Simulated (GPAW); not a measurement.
Two runs for the O K edge of atom 3 in AlHO2 (delta-AlOOH, Pmn2_1). Run A: GPAW, LDA, full core hole (charged cell), 32-atom cell with 6.3 Å between holes, 3×3×3 k points, dipole transitions, Gaussian full width 0.9 eV up to 4 eV, rising linearly to 3.5 eV at 25 eV. Run B differs in one choice.

Energy from the lowest empty level; intensity scaled to a mean of 1 over the first 20 eV:

```tsv
E (eV)	A	B
-2.0	0.00	0.00
-1.4	0.00	0.00
-0.8	0.00	0.00
-0.2	0.00	0.00
0.4	0.03	0.01
1.0	0.16	0.09
1.6	0.25	0.16
2.2	1.08	0.25
2.8	3.20	1.15
3.4	4.45	2.25
4.0	2.95	3.38
4.6	2.48	2.83
5.2	2.05	2.55
5.8	1.88	2.27
6.4	2.07	2.09
7.0	2.04	2.27
7.6	1.58	2.28
8.2	1.10	1.95
8.8	0.80	1.46
9.4	0.61	1.10
10.0	0.48	0.85
10.6	0.37	0.64
11.2	0.27	0.48
11.8	0.21	0.35
12.4	0.21	0.25
13.0	0.26	0.22
13.6	0.31	0.24
14.2	0.34	0.29
14.8	0.36	0.34
15.4	0.37	0.36
16.0	0.39	0.39
16.6	0.41	0.40
17.2	0.43	0.42
17.8	0.46	0.43
18.4	0.48	0.45
19.0	0.51	0.47
19.6	0.53	0.48
20.2	0.55	0.50
20.8	0.57	0.52
21.4	0.59	0.54
22.0	0.59	0.56
22.6	0.57	0.57
23.2	0.54	0.57
23.8	0.49	0.55
24.4	0.46	0.51
25.0	0.44	0.48
25.6	0.45	0.46
26.2	0.47	0.45
26.8	0.49	0.46
27.4	0.52	0.48
28.0	0.54	0.50
```

Question: What was changed?
a) the size of the supercell
b) the broadening
c) the k mesh of the field
d) the plane-wave cutoff

(d): run B changes the cutoff (eV) to 300. The scaled spectrum changes by 42 % r.m.s. A shift of +0.8 eV leaves 17 %. The highest intensity below 16 eV goes from 3.4 eV (4.45) to 4.1 eV (3.43). Other settings could leave a like mark; this is the one that was changed.

Run times and hardware (GPAW, LDA, AlHO2), all on 4 MPI ranks of Arm Neoverse V2, shared host:

| run | atoms | k-mesh | cutoff | spectrum's k-mesh | empty bands | core hole | wall time |
| --- | --- | --- | --- | --- | --- | --- | --- |
| SCF | 8 | 9×6×5 | 500 eV | – | – | – | 12 s |
| core-level spectrum | 32 | 3×3×3 | 500 eV | 3×3×3 | 137 | FCH | 3.7 min |
| core-level spectrum | 32 | 3×3×3 | 300 eV | 3×3×3 | 137 | FCH | 1.9 min |

[Banner, clock and machine lines of the logs are left out without a mark of their own.]

[Logs are printed without paths, hosts, clocks, repeated set-up lines and the standing remarks that a program may print on its own settings, such as how far it seeks lower states.]

[Hosts, paths, dates, database ids (printed as entryN), source tags and the programs' standing remarks are cut or masked in the printed files.]

[Lists of maxima count a maximum above −3 eV only where it reaches 4 % of the highest in the window and stands out from its surroundings by 2 % of it (1.5 % where it reaches 55 %); shoulders and weaker maxima are passed over, and of the rest the first, up to two pre-edge ones and the few strongest are named.]
